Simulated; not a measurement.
# SnPHO3 (Cc): G0W0 under other settings, part 2 of 2

Aim: change settings of a G0W0 run on SnPHO3 (Cc) and see what moves.

G0W0 on PBE, plane waves, PAW; PAW set soft_1. Known limits of the many-body steps: not at the basis limit; no spin-orbit coupling; coarse k mesh.

So far. Step 2 (The base run: 2×2×4 mesh, 374 empty bands, screening to …): The gap on the mesh goes from 3.60 eV to 5.18 eV, a correction of +1.58 eV. Between the two edge states, bare exchange in place of the xc potential would open the gap by 6.96 eV, and correlation takes back 5.38 eV.

**4. Variant: all filled levels at the zone centre**

File input.yaml:

```yaml
crystal:
  lattice:
    - [3.53785, -6.1734, 0.0]
    - [3.53785, 6.1734, 0.0]
    - [-2.4064519505, 0.0, 4.0161146174]
  atoms:
    - { symbol: Sn, position: [0.0346348397, 0.7576168482, 0.9413116492] }
    - { symbol: Sn, position: [0.7576168482, 0.0346348397, 0.4413116492] }
    - { symbol: H, position: [0.4125363365, 0.3019608886, 0.896928282] }
    - { symbol: H, position: [0.3019608886, 0.4125363365, 0.396928282] }
    - { symbol: P, position: [0.6386177545, 0.3656956079, 0.108934328] }
    - { symbol: P, position: [0.3656956079, 0.6386177545, 0.608934328] }
    - { symbol: O, position: [0.762687513, 0.6070401173, 0.4190579079] }
    - { symbol: O, position: [0.6070401173, 0.762687513, 0.9190579079] }
    - { symbol: O, position: [0.5656347291, 0.1431609431, 0.173991049] }
    - { symbol: O, position: [0.1431609431, 0.5656347291, 0.673991049] }
    - { symbol: O, position: [0.7922713772, 0.3988630448, 0.916646784] }
    - { symbol: O, position: [0.3988630448, 0.7922713772, 0.416646784] }
kpoints:
  mp_grid: { grid: [2, 2, 4] }
hamiltonian:
  xc: pbe
  pseudopotentials: { kind: paw, paw: { folder: soft_1 } }
scf:
  occupations: { method: fixed }
gw:
  n_empty_bands: 398
  ecut_chi: 100
  qp_bands: [lowest, c2]
  qp_kpoints: [[0, 0, 0]]
  screening: { model: contour_deformation }
```

Started as:

```sh
> dft run input.yaml --threads 2 --pin off --max-ram 92160MiB --backend cuda --events-out ev --progress --plain --runs-dir out --devices 1 --max-vram 13GiB
```

Numbers of over 12 decimals in the logs are rounded to 6 here.

What it wrote:

```text
GPUs: using 1 of 1 available (devices: 1).
[...]
GPU FFT provider: cuFFT
GPU libraries: cuBLAS 13.8.2, cuFFT 12.4.0, cuSOLVER 12.3.4
Crystal: 12 atoms, lattice volume = 175.428 Å³
Basis set: ecut = 420 eV, 3423 PW (Γ)
Bands: 50, of which v1, the nominal top of the filled ones, is band 38 counted from 1 (37 counted from 0)
Symmetry: 2 space group operations
[...]
k-points: 9 of 16 (time reversal used)
[...]
GPU buffer pool allocated for 73728 grid points (all kernels)
[...]
SCF iter   1: F=—  HF=-17002.346185 eV  |F-HF|=—  |Δ(HF+E_count)|=         —  Δρ=7.79e-2  dr2=9.51e0  ethr=3.10e-3  ⟨swp⟩=5.0  Hψ=1792  notcnv=0  defer=78
[...]
SCF iter  11: F=-16999.564067 eV  HF=-16999.564067 eV  |F-HF|=4.89e-9  |Δ(HF+E_count)|=   1.71e-8  Δρ=1.84e-6  dr2=6.44e-9  ethr=1.32e-10  ⟨swp⟩=1.8  Hψ=1068  notcnv=0
SCF 1 converged in 11 iterations: F = -16999.564067 eV  dr2 = 6.44e-9
[...]
G₀W₀ screening: q 1/9
[... further progress lines ...]
[...]
SCF converged after 11 iterations
Free energy (F): -16999.564067 eV
[...]
Internal energy: -16999.564067 eV  (E = F + TS)
E sigma→0 (E₀):  -16999.564067 eV
Fermi energy:    4.551416 eV
[...]
--- Band table (eV; the first three rows and the last of 9) ---
  k-point 0: bands = [... 34 lower, 2.7989, 2.8935, 3.7145, 4.5514, 8.3251, 9.5656, 9.6377, 9.8452, ... 8 higher]
  k-point 1: bands = [... 34 lower, 2.7632, 3.1447, 3.5445, 4.2663, 8.3206, 8.9760, 9.6202, 10.2104, ... 8 higher]
[...]
0     3    -15.7687   -44.1646     6.9894   -34.2189  0.7557   -18.9844   -18.7250  root ?
     0     4    -15.7679   -44.0660     7.0211   -34.0926  0.7572   -18.9732   -18.7202  root ?
     0     5    -15.7139   -44.2991     6.9376   -34.3840  0.7575   -18.9475   -18.6915  root ?
     0     6    -15.5778   -45.3478     6.4666   -35.7497  0.7715   -19.0000   -18.7093  root ?
     0     7    -15.5659   -45.4557     6.4315   -35.8789  0.7729   -19.0058   -18.7111  root ?
     0     8    -15.5528   -45.3872     6.4396   -35.7996  0.7731   -18.9883   -18.7009  root ?
     0     9    -15.5428   -45.4413     6.4365   -35.8540  0.7740   -18.9835   -18.6937  root ?
     0    10    -15.5026   -45.3300     6.4668   -35.7243  0.7743   -18.9318   -18.6417  root ?
     0    11    -15.4816   -45.4910     6.4205   -35.9123  0.7756   -18.9347   -18.6398  root ?
     0    12    -15.1838   -40.2947     7.8169   -29.9776  0.7289   -17.8100   -17.6839  root ?
     0    13    -14.0528   -34.1705     9.7688   -22.7186  0.7032   -15.8188   -15.7359  root
     0    14    -13.8050   -34.8077     9.5577   -23.5001  0.7103   -15.6342   -15.5548  root
     0    15    -13.6891   -35.1798     9.4277   -23.9672  0.7127   -15.5568   -15.4741  root
     0    16    -13.5972   -35.1745     9.4592   -23.9548  0.7145   -15.4460   -15.3578  root
     0    17     -5.3721   -24.4696     5.9558   -17.2131  0.6977    -6.7059    -6.6728  root
     0    18     -4.0787   -25.6195     5.7870   -18.4967  0.7056    -5.4474    -5.4144  root
     0    19     -2.6485   -23.4689     4.8452   -17.4614  0.7187    -3.8319    -3.8108  root
[...]
0    37      3.7145   -21.8878     3.0041   -17.8594  0.7789     2.6759     2.6903  root
     0    38      4.5514   -20.5090     2.0400   -17.5610  0.7909     3.6344     3.6435  root
     0    39      8.3251    -7.6778    -3.5273   -11.9599  0.8213     9.0861     9.0799  root
     0    40      9.5656    -9.4009    -3.6303   -13.9841  0.8060    10.5301    10.5185  root
```

Wall time 49 s (1 × NVIDIA H100 80GB HBM3 (shared by 6 runs) with 2 threads of AMD EPYC 7R13 (Zen 3), shared host); peak memory 1.4 GiB.

Absolute levels on the run's own zero. QP, by row:

| k index | band | KS (eV) | Sigma_x (eV) | Sigma_c (eV) | Vxc (eV) | Z | QP linearised (eV) | QP (eV) | source | doubts |
| --- | --- | --- | --- | --- | --- | --- | --- | --- | --- | --- |
| 0 | 1 | -16.2 | -37.54 | 8.89 | -26.52 | 0.6969 | -18.44 | -18.32 | root | energies_apart |
| 0 | 2 | -16.17 | -32.44 | 10.15 | -20.73 | 0.6609 | -17.79 | -17.74 | root |  |
| 0 | 3 | -15.77 | -44.16 | 6.989 | -34.22 | 0.7557 | -18.98 | -18.73 | root | energies_apart |
| 0 | 4 | -15.77 | -44.07 | 7.021 | -34.09 | 0.7572 | -18.97 | -18.72 | root | energies_apart |
| 0 | 5 | -15.71 | -44.3 | 6.938 | -34.38 | 0.7575 | -18.95 | -18.69 | root | energies_apart |
| 0 | 6 | -15.58 | -45.35 | 6.467 | -35.75 | 0.7715 | -19 | -18.71 | root | energies_apart |
| 0 | 7 | -15.57 | -45.46 | 6.431 | -35.88 | 0.7729 | -19.01 | -18.71 | root | energies_apart |
| 0 | 8 | -15.55 | -45.39 | 6.44 | -35.8 | 0.7731 | -18.99 | -18.7 | root | energies_apart |
| 0 | 9 | -15.54 | -45.44 | 6.436 | -35.85 | 0.774 | -18.98 | -18.69 | root | energies_apart |
| 0 | 10 | -15.5 | -45.33 | 6.467 | -35.72 | 0.7743 | -18.93 | -18.64 | root | energies_apart |
| 0 | 11 | -15.48 | -45.49 | 6.42 | -35.91 | 0.7756 | -18.93 | -18.64 | root | energies_apart |
| 0 | 12 | -15.18 | -40.29 | 7.817 | -29.98 | 0.7289 | -17.81 | -17.68 | root | energies_apart |
| 0 | 13 | -14.05 | -34.17 | 9.769 | -22.72 | 0.7032 | -15.82 | -15.74 | root |  |
| 0 | 14 | -13.8 | -34.81 | 9.558 | -23.5 | 0.7103 | -15.63 | -15.55 | root |  |
| 0 | 15 | -13.69 | -35.18 | 9.428 | -23.97 | 0.7127 | -15.56 | -15.47 | root |  |
| 0 | 16 | -13.6 | -35.17 | 9.459 | -23.95 | 0.7145 | -15.45 | -15.36 | root |  |
| 0 | 17 | -5.372 | -24.47 | 5.956 | -17.21 | 0.6977 | -6.706 | -6.673 | root |  |
| 0 | 18 | -4.079 | -25.62 | 5.787 | -18.5 | 0.7056 | -5.447 | -5.414 | root |  |
| 0 | 19 | -2.648 | -23.47 | 4.845 | -17.46 | 0.7187 | -3.832 | -3.811 | root |  |
| 0 | 20 | -2.04 | -20.98 | 4.573 | -14.92 | 0.7185 | -3.554 | -3.529 | root |  |
| 0 | 21 | -1.341 | -23.3 | 5.093 | -16.89 | 0.7177 | -2.697 | -2.655 | root |  |
| 0 | 22 | -1.335 | -24.85 | 5.1 | -18.58 | 0.7208 | -2.525 | -2.509 | root |  |
| 0 | 23 | -1.03 | -25.07 | 5.059 | -18.89 | 0.7227 | -2.184 | -2.159 | root |  |
| 0 | 24 | -0.6499 | -25.99 | 5.039 | -19.82 | 0.7348 | -1.809 | -1.781 | root |  |
| 0 | 25 | -0.56 | -23.64 | 4.91 | -17.52 | 0.7207 | -1.821 | -1.779 | root |  |
| 0 | 26 | 0.7595 | -23.6 | 4.212 | -18.27 | 0.741 | -0.3913 | -0.362 | root |  |
| 0 | 27 | 0.9345 | -24.37 | 4.971 | -18.24 | 0.7371 | -0.2556 | -0.2243 | root |  |
| 0 | 28 | 0.9914 | -23.44 | 4.492 | -17.83 | 0.7418 | -0.1495 | -0.1226 | root |  |
| 0 | 29 | 1.387 | -24.32 | 4.891 | -18.3 | 0.7411 | 0.2205 | 0.2493 | root |  |
| 0 | 30 | 1.637 | -23.7 | 4.407 | -18.18 | 0.751 | 0.4962 | 0.5216 | root |  |
| 0 | 31 | 2.097 | -25.11 | 4.686 | -19.41 | 0.7485 | 1.067 | 1.087 | root |  |
| 0 | 32 | 2.366 | -24.95 | 4.784 | -19.1 | 0.7472 | 1.276 | 1.298 | root |  |
| 0 | 33 | 2.526 | -24.54 | 4.49 | -19.01 | 0.755 | 1.464 | 1.484 | root |  |
| 0 | 34 | 2.53 | -25.05 | 4.662 | -19.34 | 0.7539 | 1.458 | 1.478 | root |  |
| 0 | 35 | 2.799 | -24.5 | 4.289 | -19.17 | 0.7608 | 1.748 | 1.766 | root |  |
| 0 | 36 | 2.893 | -25.51 | 4.736 | -19.79 | 0.7517 | 1.897 | 1.913 | root |  |
| 0 | 37 | 3.715 | -21.89 | 3.004 | -17.86 | 0.7789 | 2.676 | 2.69 | root |  |
| 0 | 38 | 4.551 | -20.51 | 2.04 | -17.56 | 0.7909 | 3.634 | 3.643 | root |  |
| 0 | 39 | 8.325 | -7.678 | -3.527 | -11.96 | 0.8213 | 9.086 | 9.08 | root |  |
| 0 | 40 | 9.566 | -9.401 | -3.63 | -13.98 | 0.806 | 10.53 | 10.52 | root |  |

Against the base:

```
              setting        base       variant
          empty bands         374           398
screening cutoff (eV)          96           100
         levels asked    v4 to c4  lowest to c2
         points asked  band edges   [[0, 0, 0]]
```

**5. What came out**

| Item | Value |
| --- | --- |
| base | 5.18 eV, 18 s |
| coarser q mesh | 5.26 eV, 20 s |
| all filled levels at the zone centre | direct gap at the listed points 5.44 eV, 49 s |

What this shows: Coarser q mesh: the gap moves by +0.08 eV; such settings are too crude to quote. The variant differs from the base in empty bands, screening cutoff and q mesh together, so the change can't be laid to one of them. All filled levels at the zone centre: only the listed points were computed; the least direct gap there is 5.44 eV, with empty bands, screening cutoff, levels asked and points asked changed against the base. All runs here use a coarse mesh and modest cutoffs; they test settings and are not final values. The 2×2×4 mesh is coarse for this cell (its supercell is 14 Å along the shortest edge). The RPA ε∞ on it, from the PBE start, is 3.29, 3.41 and 3.46; such meshes misread the long-range screening, most where the gap is narrow. The many-body steps are scalar-relativistic: spin-orbit coupling is not in them.

[Paths, hosts, dates, memory and timing lines, banners, echoed tables and standing remarks are left out of the program output.]

[Logs are printed without paths, hosts, clocks, repeated set-up lines and the standing remarks that a program may print on its own settings, such as how far it seeks lower states.]

[Runs of the session that timed out or met a known fault of the program may be left out.]

[Cells called generated may have been cut or substituted from an entry of the Crystallography Open Database or the Materials Project.]

[Hosts, paths, dates, database ids (printed as entryN), source tags and the programs' standing remarks are cut or masked in the printed files.]
